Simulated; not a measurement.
**Muon sites in LuPO4**

Aim: the sites at which an implanted muon comes to rest in LuPO4, and what a muon-spin experiment would see there. The muon is a hydrogen atom in the runs.

Program: an electronic-structure code. Level of theory: DFT, PBE, plane-wave PAW, PAW set soft_1, spin-polarised where the cell is neutral, scalar-relativistic. Results are calculated unless marked as measured.

### Step 1. The structure

The cell holds 13 atoms: 2 Lu, 2 P, 8 O and 1 H. Its edges and angles: a = 4.552 Å, b = 4.552 Å, c = 6.113 Å, α = 68.1°, β = 68.1°, γ = 90.0°. It derives from LuPO4. Nearest the centre at fractional (0.156, 0.151, 0.663): H13 at 0.00 Å, P3 at 1.75 Å, O11 at 1.81 Å, O5 at 1.82 Å, O9 at 1.85 Å, O10 at 1.92 Å, O12 at 1.94 Å, O7 at 2.00 Å. The cell carries charge +1.

### Step 2. Start at (0.156, 0.151, 0.663), cell charge +1

The muon is put into a void, 1.75 Å from the nearest atom. The cell has one electron fewer, as for a bare positive muon.

input.yaml reads:

```yaml
crystal:
  lattice:
    - [4.552, 0.0, 0.0]
    - [0.0, 4.552, 0.0]
    - [2.276, 2.276, 5.1965]
  atoms:
    - { symbol: Lu, position: [0.5, 0.5, 0.0] }
    - { symbol: Lu, position: [0.25, 0.75, 0.5] }
    - { symbol: P, position: [0.0, 0.0, 0.0] }
    - { symbol: P, position: [0.75, 0.25, 0.5] }
    - { symbol: O, position: [0.8666, 0.9723, 0.5884] }
    - { symbol: O, position: [0.7223, 0.795, 0.0884] }
    - { symbol: O, position: [0.545, 0.4393, 0.5884] }
    - { symbol: O, position: [0.1893, 0.1166, 0.0884] }
    - { symbol: O, position: [0.8834, 0.2777, 0.9116] }
    - { symbol: O, position: [0.0277, 0.455, 0.4116] }
    - { symbol: O, position: [0.205, 0.8107, 0.9116] }
    - { symbol: O, position: [0.5607, 0.1334, 0.4116] }
    - { symbol: H, position: [0.15577, 0.15137, 0.66282] }
total_charge: 1
kpoints:
  mp_grid: { grid: [3, 3, 2] }
scf:
  lower_state_search: "off"
  occupations: { method: fermi_dirac, width: 0.02 }
hamiltonian:
  xc: pbe
  pseudopotentials: { kind: paw, paw: { folder: soft_1 } }
output:
  forces: true
# [... lines on directions and stored grids left out ...]
relax:
  f_tol: 0.03
  max_steps: 35
```

Launch:

```
$ dft run input.yaml --threads 4 --pin off --max-ram 8192MiB --backend cpu --events-out ev --progress --plain --runs-dir out
```

Numbers of over 12 decimals in the logs are rounded to 6 here.

What it wrote:

```text
Engine: dft, aarch64-unknown-linux-gnu
Pseudopotentials: kind: paw
Pseudopotential: Lu, paw, valence charge 25, recommended cutoff 420 eV (normal), soft_1/Lu.paw
Pseudopotential: P, paw, valence charge 5, recommended cutoff 420 eV (normal), soft_1/P.paw
Pseudopotential: O, paw, valence charge 6, recommended cutoff 420 eV (normal), soft_1/O.paw
Pseudopotential: H, paw, valence charge 1, recommended cutoff 420 eV (normal), soft_1/H.paw
Functional definition: PBE
  parameter kappa = 0.804
  parameter beta = 0.066725
  exchange = pbe_x(kappa = kappa, mu = beta*pi^2/3)
  correlation = pbe_c(beta = beta)
Crystal: 13 atoms, lattice volume = 107.675 Å³
Basis set: ecut = 420 eV, 2121 PW (Γ), exchange–correlation on 64×64×90 points (8 copies of the dense FFT grid, shifted against one another)
Bands: 67, of which v1, the nominal top of the filled ones, is band 54 counted from 1 (53 counted from 0)
Symmetry: 1 space group operations
Space group: P1 (ITA 1), of the structure as read, at distance tolerance 4.8e-5 Å
k-points: 10 of 18 (time reversal used)
Non-local potential: Lu, projectors of the file, l = 0: 3, l = 1: 2, l = 2: 2, l = 3: 3
Non-local potential: P, projectors of the file, l = 0: 2, l = 1: 2, l = 2: 1
Non-local potential: O, projectors of the file, l = 0: 2, l = 1: 2, l = 2: 1
Non-local potential: H, projectors of the file, l = 0: 2, l = 1: 1
PAW form: soft (Blöchl's): semilocal exchange-correlation on the pseudo side does not see the compensation charge
PAW one-centre angular grid: Lu, 590 points (default); XC on 64 Gauss nodes
PAW one-centre angular grid: P, 110 points (default); XC on 64 Gauss nodes
PAW one-centre angular grid: O, 110 points (default); XC on 64 Gauss nodes
PAW one-centre angular grid: H, 110 points (default); XC on 64 Gauss nodes
Initial density: superposition of atomic densities (chi_scale 0.1, normalization cell, long waves kept (reshape's long-wave potential 0.01 eV rms))
Initial wavefunctions: pseudopotential atomic-orbital guess
Functional: x = pbe(κ = 0.804, μ = 0.219515), c = pbe(β = 0.066725)
SCF iter   1: F=—  HF=-35563.637971 eV  |F-HF|=—  |Δ(HF+E_count)|=         —  Δρ=2.03e-1  dr2=5.52e1  ethr=3.10e-3  ⟨swp⟩=7.2  Hψ=3406  notcnv=0  defer=3
preconditioner: auto → Resta (q_TF=auto, 2.730 Å⁻¹)  ε∞=5.0  [insulator: Δε(μ)=3.396 eV  Ē_g=18.248 eV  σ=0.020 eV  W_gap=1.00  n_scr=32 (ndim 8)  ℏωp=36.5 eV  f_vac=0.000  D(μ)=0.00/eV (n_scr^D=0)  ε∞_Penn≈5.0]
SCF iter   2: F=—  HF=-35547.819272 eV  |F-HF|=—  |Δ(HF+E_count)|=    1.58e1  Δρ=8.25e-2  dr2=1.05e1  ethr=3.10e-3  ⟨swp⟩=5.3  Hψ=2217  notcnv=0  defer=42
SCF iter   3: F=—  HF=-35544.504268 eV  |F-HF|=—  |Δ(HF+E_count)|=    3.32e0  Δρ=5.02e-2  dr2=3.28e0  ethr=3.10e-3  ⟨swp⟩=4.2  Hψ=1932  notcnv=0  defer=46
[...]
relax step   5: F+E_penalty+E_count = -35557.90655205 eV  Δ(F+E_penalty+E_count) = -6.468e-1 eV  max|allowed force component| = 1.853e0 eV/Å  Δτ_max = 0.2000 Å  (7 SCF iters, dr2 threshold 1.00e-4 eV, accepted)
[...]
relax step  10: F+E_penalty+E_count = -35559.14459419 eV  Δ(F+E_penalty+E_count) = -2.566e-2 eV  max|allowed force component| = 1.542e-1 eV/Å  Δτ_max = 0.0560 Å  (9 SCF iters, accepted)
[...]
relax step  12: F+E_penalty+E_count = -35559.15582921 eV  Δ(F+E_penalty+E_count) = -6.819e-4 eV  max|allowed force component| = 1.751e-2 eV/Å  Δτ_max = 0.0085 Å  (7 SCF iters, accepted)
NSCF: frozen V_eff on 10 k-points
[...]
SCF converged after 7 iterations
Free energy (F): -35559.155829 eV
Harris-Foulkes:  -35559.155829 eV  (|F-HF|=1.10e-8)
Internal energy: -35559.155829 eV  (E = F + TS)
E sigma→0 (E₀):  -35559.155829 eV
Fermi energy:    16.446329 eV
[...]
--- Forces (eV/Å), atoms counted from 1 ---
  atom   1  Lu    -0.01748529     0.00878645    -0.01306775
  atom   2  Lu    -0.00463401    -0.00807150     0.01005780
  atom   3  P     -0.00109711     0.01566923    -0.00923636
  atom   4  P      0.00456126     0.00287754    -0.01180037
  atom   5  O     -0.00576611    -0.00660475    -0.00985257
  atom   6  O      0.00690806    -0.00532845     0.00497619
  atom   7  O      0.00235710     0.00075211     0.00953784
  atom   8  O     -0.00095192    -0.00615385    -0.00084336
  atom   9  O     -0.00249166    -0.00273989     0.00350903
  atom  10  O      0.00903559    -0.00145857     0.00850090
  atom  11  O     -0.00167782     0.00042478     0.00568582
  atom  12  O      0.00074823    -0.00774182    -0.00106721
  atom  13  H      0.01084525     0.00913317     0.00367420
  max |Σ_I F_I| component: 4.56e-4 eV/Å
--- Band table (eV; the first three rows and the last of 10) ---
  k-point 0: bands = [... 50 lower, 12.5643, 12.6229, 12.8292, 13.2231, 19.8075, 20.3471, 21.0577, 21.6010, ... 9 higher]
  k-point 1: bands = [... 50 lower, 12.6642, 12.7940, 12.8731, 13.0904, 20.3783, 20.5040, 21.3828, 21.6584, ... 9 higher]
  k-point 2: bands = [... 50 lower, 12.4601, 12.5561, 12.7247, 12.9479, 19.9612, 20.5114, 21.2562, 21.4318, ... 9 higher]
  k-point 9: bands = [... 50 lower, 12.5502, 12.7042, 12.7659, 12.8977, 19.8661, 20.3223, 21.0337, 21.4939, ... 9 higher]
--- Relaxed structure (12 steps of the walk, 11 accepted, 0 SCFs on fresh bases) ---
  F+E_penalty+E_count = -35559.15582921 eV   max|allowed force component| = 1.751e-2 eV/Å
  atoms:
    - { symbol: Lu, position: [0.528232, 0.503763, -0.00989585] }
    - { symbol: Lu, position: [0.261963, 0.748824, 0.499395] }
    - { symbol: P, position: [0.027945, -0.020843, 0.016093] }
    - { symbol: P, position: [0.765651, 0.292395, 0.463966] }
    - { symbol: O, position: [0.826768, 0.965424, 0.650183] }
    - { symbol: O, position: [0.697159, 0.769887, 0.165424] }
    - { symbol: O, position: [0.565428, 0.442052, 0.642456] }
    - { symbol: O, position: [0.198046, 0.065157, 0.157129] }
    - { symbol: O, position: [0.962542, 0.296947, 0.839202] }
    - { symbol: O, position: [0.102745, 0.480061, 0.324015] }
    - { symbol: O, position: [0.230896, 0.823119, 0.842038] }
    - { symbol: O, position: [0.596976, 0.185554, 0.332140] }
    - { symbol: H, position: [-0.108581, 0.099031, 0.740674] }
```

Elapsed: 51 s, on 4 threads of Arm Neoverse V1, shared host; peak memory 0.52 GiB.

The steps of the relaxation:

| step | energy less that of the first step (eV) | largest force component (eV/Å) |
| --- | --- | --- |
| 1 | 0.0000 | 10.8502 |
| 2 | -7.8003 | 6.4312 |
| 3 | -12.8860 | 2.3155 |
| 4 | -15.0443 | 1.3229 |
| 5 | -15.6911 | 1.8528 |
| 6 | -16.3477 | 1.7323 |
| 7 | -16.7213 | 1.0613 |
| 8 | -16.9035 | 0.7307 |
| 9 | -16.8936 | 1.6879 |
| 10 | -16.9291 | 0.1542 |
| 11 | -16.9397 | 0.0533 |
| 12 | -16.9404 | 0.0175 |

Relaxation step 9 was tried and not accepted.

The atoms that moved most (Å):

| atom | dx | dy | dz | length |
| --- | --- | --- | --- | --- |
| H13 | -1.026 | -0.061 | 0.405 | 1.105 |
| O10 | 0.142 | -0.085 | -0.455 | 0.484 |
| O9 | 0.195 | -0.077 | -0.376 | 0.431 |
| O12 | -0.016 | 0.057 | -0.413 | 0.417 |
| O8 | 0.196 | -0.078 | 0.357 | 0.415 |
| O6 | 0.061 | 0.061 | 0.400 | 0.409 |
| O7 | 0.216 | 0.136 | 0.281 | 0.379 |
| O11 | -0.040 | -0.102 | -0.361 | 0.378 |

Final coordinates:

```
Lu P O H
1.0
     4.55200    0.00000    0.00000
     0.00000    4.55200    0.00000
     2.27600    2.27600    5.19650
Lu P O H
2 2 8 1
Direct
  0.52823 0.50376 0.99010
  0.26196 0.74882 0.49939
  0.02794 0.97916 0.01609
  0.76565 0.29239 0.46397
  0.82677 0.96542 0.65018
  0.69716 0.76989 0.16542
  0.56543 0.44205 0.64246
  0.19805 0.06516 0.15713
  0.96254 0.29695 0.83920
  0.10275 0.48006 0.32402
  0.23090 0.82312 0.84204
  0.59698 0.18555 0.33214
  0.89142 0.09903 0.74067
```

Nearest to the muon at the end: O 1.06 Å, O 1.35 Å, P 1.89 Å, P 1.90 Å, O 2.12 Å, O 2.23 Å. The second moment of the nuclear dipoles gives a zero-field width Δ of 0.171 μs⁻¹.

With ³¹P at 1.89 Å and ³¹P at 1.90 Å as the nearest spin-1/2 nuclei, the zero-field signal is simulated from their dipoles alone.

Zero field, powder, muon with the nuclei of the cluster table alone, static positions. Table of muon polarisation, P(t) by time:

time (μs), muon polarisation, P(t) and a bar from the least value:
```
      0.0       1.00 ##############################
      0.5       0.99 ##############################
      1.0       0.98 #############################
      1.5       0.95 ############################
      2.0       0.92 ###########################
      2.5       0.88 ##########################
      3.0       0.83 ########################
      3.5       0.77 ######################
      4.0       0.71 ####################
      4.5       0.65 ##################
      5.0       0.59 ###############
      5.5       0.52 #############
      6.0       0.46 ###########
      6.5       0.40 #########
      7.0       0.34 #######
      7.5       0.29 #####
      8.0       0.25 ###
      8.5       0.21 ##
      9.0       0.18 #
      9.5       0.16 
     10.0       0.15 
     10.5       0.15 
     11.0       0.16 
     11.5       0.17 #
     12.0       0.20 ##
     12.5       0.23 ###
     13.0       0.27 ####
     13.5       0.31 ######
     14.0       0.35 #######
     14.5       0.40 #########
     15.0       0.45 ###########
```

The relaxation ends 1303 meV an atom lower, with a largest force component of 0.018 eV/Å.

### Step 3. Start at (0.156, 0.151, 0.663), neutral cell

The muon is put into a void, 1.75 Å from the nearest atom. The cell keeps the electron, as for muonium.

Edit input.yaml of step 2 so:

```diff
@@ -18,4 +18,5 @@
     - { symbol: O, position: [0.5607, 0.1334, 0.4116] }
-    - { symbol: H, position: [0.15577, 0.15137, 0.66282] }
-total_charge: 1
+    - { symbol: H, position: [0.15577, 0.15137, 0.66282], spin: 0.8 }
+magnetization:
+  spin_polarized: true
 kpoints:
```

What it wrote:

```text
[...]
Crystal: 13 atoms, lattice volume = 107.675 Å³
Basis set: ecut = 420 eV, 2121 PW (Γ), exchange–correlation on 64×64×90 points (8 copies of the dense FFT grid, shifted against one another)
Bands: 68, of which v1, the nominal top of the filled ones, is band 55 counted from 1 (54 counted from 0)
Symmetry: 1 space group operations
[...]
k-points: 10 of 18 (time reversal used)
[...]
Starting moments: Σ|m| = 0.8 μB on 1 of 13 sites
[...]
SCF iter   1: F=—  HF=-35539.702144 eV  |F-HF|=—  |Δ(HF+E_count)|=         —  Δρ=8.56e-2 (↑8.56e-2 ↓8.16e-2)  dr2=3.57e1  dr2_m=3.88e-2  M=1.000 μB ∫|m|=1.002 μB  β_m=1.00  ethr=3.10e-3  ⟨swp⟩=7.8  Hψ=7364  notcnv=0  defer=7
[...]
spin=Collinear: Resta preconditioning applied to the charge; magnetization (m = ρ↑ − ρ↓) channel mixes plain (no charge-response kernel on spin).
[...]
max |Σ_I F_I| component: 2.80e-4 eV/Å
--- Band table (eV; the first three rows and the last of 20) ---
[...]
--- Relaxed structure (10 steps of the walk, 10 accepted, 0 SCFs on fresh bases) ---
  F+E_penalty+E_count = -35541.14864319 eV   max|allowed force component| = 1.263e-2 eV/Å
  atoms:
    - { symbol: Lu, position: [0.499833, 0.499012, 0.00715742] }
    - { symbol: Lu, position: [0.247985, 0.757045, 0.512374] }
    - { symbol: P, position: [-0.010143, -0.00487884, 0.016639] }
    - { symbol: P, position: [0.749797, 0.252913, 0.504037] }
    - { symbol: O, position: [0.787282, 0.917044, 0.662737] }
    - { symbol: O, position: [0.661968, 0.783292, 0.171086] }
    - { symbol: O, position: [0.525707, 0.409148, 0.666281] }
    - { symbol: O, position: [0.168954, 0.060886, 0.164536] }
    - { symbol: O, position: [0.936168, 0.316948, 0.848362] }
    - { symbol: O, position: [0.069401, 0.478628, 0.347915] }
    - { symbol: O, position: [0.192689, 0.807838, 0.869887] }
    - { symbol: O, position: [0.613652, 0.197612, 0.327245] }
    - { symbol: H, position: [0.212477, 0.175883, 0.564564] }
[key lines of the parts left out:]
SCF converged after 4 iterations
Magnetization: 1.0000 μB (55.0000 up, 54.0000 down)
Free energy (F): -35541.148643 eV
Fermi energy:    16.582973 eV
```

The job ended after 68 s (4 threads; peak memory 0.56 GiB).

The steps of the relaxation:

| step | energy less that of the first step (eV) | largest force component (eV/Å) |
| --- | --- | --- |
| 1 | 0.0000 | 12.2877 |
| 2 | -7.7807 | 5.8203 |
| 3 | -12.2955 | 1.9109 |
| 4 | -14.0963 | 1.0984 |
| 5 | -14.4977 | 0.4085 |
| 6 | -14.5236 | 0.6950 |
| 7 | -14.5787 | 0.1374 |
| 8 | -14.5802 | 0.2560 |
| 9 | -14.5841 | 0.0110 |
| 10 | -14.5841 | 0.0126 |

The atoms that moved most (Å):

| atom | dx | dy | dz | length |
| --- | --- | --- | --- | --- |
| H13 | 0.034 | -0.112 | -0.511 | 0.524 |
| O6 | -0.086 | 0.135 | 0.430 | 0.459 |
| O12 | 0.049 | 0.100 | -0.438 | 0.452 |
| O5 | -0.192 | -0.082 | 0.386 | 0.439 |
| O7 | 0.089 | 0.040 | 0.405 | 0.416 |
| O8 | 0.081 | -0.080 | 0.396 | 0.412 |
| O9 | 0.096 | 0.035 | -0.329 | 0.344 |
| O10 | 0.045 | -0.037 | -0.331 | 0.336 |

Final coordinates:

```
Lu P O H
1.0
     4.55200    0.00000    0.00000
     0.00000    4.55200    0.00000
     2.27600    2.27600    5.19650
Lu P O H
2 2 8 1
Direct
  0.49983 0.49901 0.00716
  0.24798 0.75704 0.51237
  0.98986 0.99512 0.01664
  0.74980 0.25291 0.50404
  0.78728 0.91704 0.66274
  0.66197 0.78329 0.17109
  0.52571 0.40915 0.66628
  0.16895 0.06089 0.16454
  0.93617 0.31695 0.84836
  0.06940 0.47863 0.34792
  0.19269 0.80784 0.86989
  0.61365 0.19761 0.32724
  0.21248 0.17588 0.56456
```

Nearest to the muon at the end: O 1.83 Å, O 1.84 Å, O 1.96 Å, O 2.03 Å, Lu 2.04 Å, O 2.05 Å. The cell's moment is 1.00 μB; no contact coupling was obtained.

### Step 4. Start at (0.952, 1.215, 0.511), cell charge +1

The muon is put 0.96 Å from its nearest atom, a rough guess at a bonding site. The cell has one electron fewer, as for a bare positive muon.

Edit input.yaml of step 3 so:

```diff
@@ -18,5 +18,4 @@
     - { symbol: O, position: [0.5607, 0.1334, 0.4116] }
-    - { symbol: H, position: [0.15577, 0.15137, 0.66282], spin: 0.8 }
-magnetization:
-  spin_polarized: true
+    - { symbol: H, position: [0.95162, 1.21471, 0.5115] }
+total_charge: 1
 kpoints:
@@ -31,3 +30,2 @@
   forces: true
-# [... lines on directions and stored grids left out ...]
 relax:
```

What it wrote:

```text
[...]
Crystal: 13 atoms, lattice volume = 107.675 Å³
Basis set: ecut = 420 eV, 2121 PW (Γ), exchange–correlation on 64×64×90 points (8 copies of the dense FFT grid, shifted against one another)
Bands: 67, of which v1, the nominal top of the filled ones, is band 54 counted from 1 (53 counted from 0)
Symmetry: 1 space group operations
[...]
k-points: 10 of 18 (time reversal used)
[...]
SCF iter   1: F=—  HF=-35555.469579 eV  |F-HF|=—  |Δ(HF+E_count)|=         —  Δρ=2.04e-1  dr2=5.19e1  ethr=3.10e-3  ⟨swp⟩=7.6  Hψ=3518  notcnv=0  defer=3
[...]
SCF iter  10: F=-35534.758494 eV  HF=-35534.758493 eV  |F-HF|=1.17e-6  |Δ(HF+E_count)|=   9.46e-7  Δρ=5.21e-5  dr2=2.66e-6  ethr=2.08e-8  ⟨swp⟩=7.0  Hψ=3675  notcnv=0
SCF 1 converged in 10 iterations: F = -35534.758494 eV  dr2 = 2.66e-6
[...]
k-point 9: bands = [... 50 lower, 12.5434, 12.7675, 12.8387, 13.0743, 19.4620, 20.2280, 21.3097, 21.4345, ... 9 higher]
--- Relaxed structure (11 steps of the walk, 11 accepted, 0 SCFs on fresh bases) ---
  F+E_penalty+E_count = -35559.00026694 eV   max|allowed force component| = 3.594e-3 eV/Å
  atoms:
    - { symbol: Lu, position: [0.492092, 0.501163, -0.00732052] }
    - { symbol: Lu, position: [0.230325, 0.742845, 0.510208] }
    - { symbol: P, position: [-0.019105, -0.00618058, 0.00947102] }
    - { symbol: P, position: [0.705648, 0.231458, 0.519451] }
    - { symbol: O, position: [0.791371, 0.919244, 0.659631] }
    - { symbol: O, position: [0.659072, 0.771872, 0.169734] }
    - { symbol: O, position: [0.517826, 0.420476, 0.661470] }
    - { symbol: O, position: [0.147391, 0.051139, 0.168253] }
    - { symbol: O, position: [0.924906, 0.317711, 0.846807] }
    - { symbol: O, position: [0.056532, 0.443803, 0.356565] }
    - { symbol: O, position: [0.200743, 0.831959, 0.846497] }
    - { symbol: O, position: [0.539963, 0.192528, 0.354230] }
    - { symbol: H, position: [1.204856, 1.296693, 0.416504] }
[key lines of the parts left out:]
SCF converged after 7 iterations
Free energy (F): -35559.000267 eV
Fermi energy:    16.260869 eV
```

Elapsed: 33 s, on 4 threads; peak memory 0.51 GiB.

Relaxation path:

| step | energy less that of the first step (eV) | largest force component (eV/Å) |
| --- | --- | --- |
| 1 | 0.0000 | 39.1963 |
| 2 | -12.5141 | 18.7375 |
| 3 | -20.0626 | 7.2422 |
| 4 | -22.8856 | 3.3304 |
| 5 | -23.6568 | 1.5560 |
| 6 | -24.0056 | 1.0427 |
| 7 | -24.1667 | 0.7429 |
| 8 | -24.2221 | 0.5671 |
| 9 | -24.2398 | 0.1221 |
| 10 | -24.2413 | 0.0476 |
| 11 | -24.2418 | 0.0036 |

The atoms that moved most (Å):

| atom | dx | dy | dz | length |
| --- | --- | --- | --- | --- |
| H13 | 0.937 | 0.157 | -0.494 | 1.070 |
| O6 | -0.103 | 0.080 | 0.423 | 0.442 |
| O8 | -0.009 | -0.116 | 0.415 | 0.431 |
| O5 | -0.180 | -0.079 | 0.370 | 0.419 |
| O12 | -0.225 | 0.139 | -0.298 | 0.398 |
| O7 | 0.043 | 0.081 | 0.380 | 0.391 |
| O11 | -0.168 | -0.051 | -0.338 | 0.381 |
| O9 | 0.041 | 0.035 | -0.337 | 0.341 |

The relaxed structure:

```cif
data_structure
_symmetry_space_group_name_H-M 'P 1'
_symmetry_Int_Tables_number 1
_cell_length_a 4.5520
_cell_length_b 4.5520
_cell_length_c 6.1126
_cell_angle_alpha 68.140
_cell_angle_beta 68.140
_cell_angle_gamma 90.000
_cell_volume 107.68
loop_
_atom_site_label
_atom_site_type_symbol
_atom_site_fract_x
_atom_site_fract_y
_atom_site_fract_z
_atom_site_occupancy
Lu1 Lu 0.49209 0.50116 0.99268 1
Lu2 Lu 0.23032 0.74285 0.51021 1
P3 P 0.98089 0.99382 0.00947 1
P4 P 0.70565 0.23146 0.51945 1
O5 O 0.79137 0.91924 0.65963 1
O6 O 0.65907 0.77187 0.16973 1
O7 O 0.51783 0.42048 0.66147 1
O8 O 0.14739 0.05114 0.16825 1
O9 O 0.92491 0.31771 0.84681 1
O10 O 0.05653 0.44380 0.35656 1
O11 O 0.20074 0.83196 0.84650 1
O12 O 0.53996 0.19253 0.35423 1
H13 H 0.20486 0.29669 0.41650 1
```

Nearest to the muon at the end: O 1.02 Å, O 1.55 Å, P 2.11 Å, O 2.17 Å, Lu 2.23 Å, O 2.28 Å. The second moment of the nuclear dipoles gives a zero-field width Δ of 0.162 μs⁻¹.

(Part 1 of 2 ends here.)

[Logs are printed without paths, hosts, clocks, repeated set-up lines and the standing remarks that a program may print on its own settings, such as how far it seeks lower states.]

[Hosts, paths, dates, database ids (printed as entryN), source tags and the programs' standing remarks are cut or masked in the printed files.]
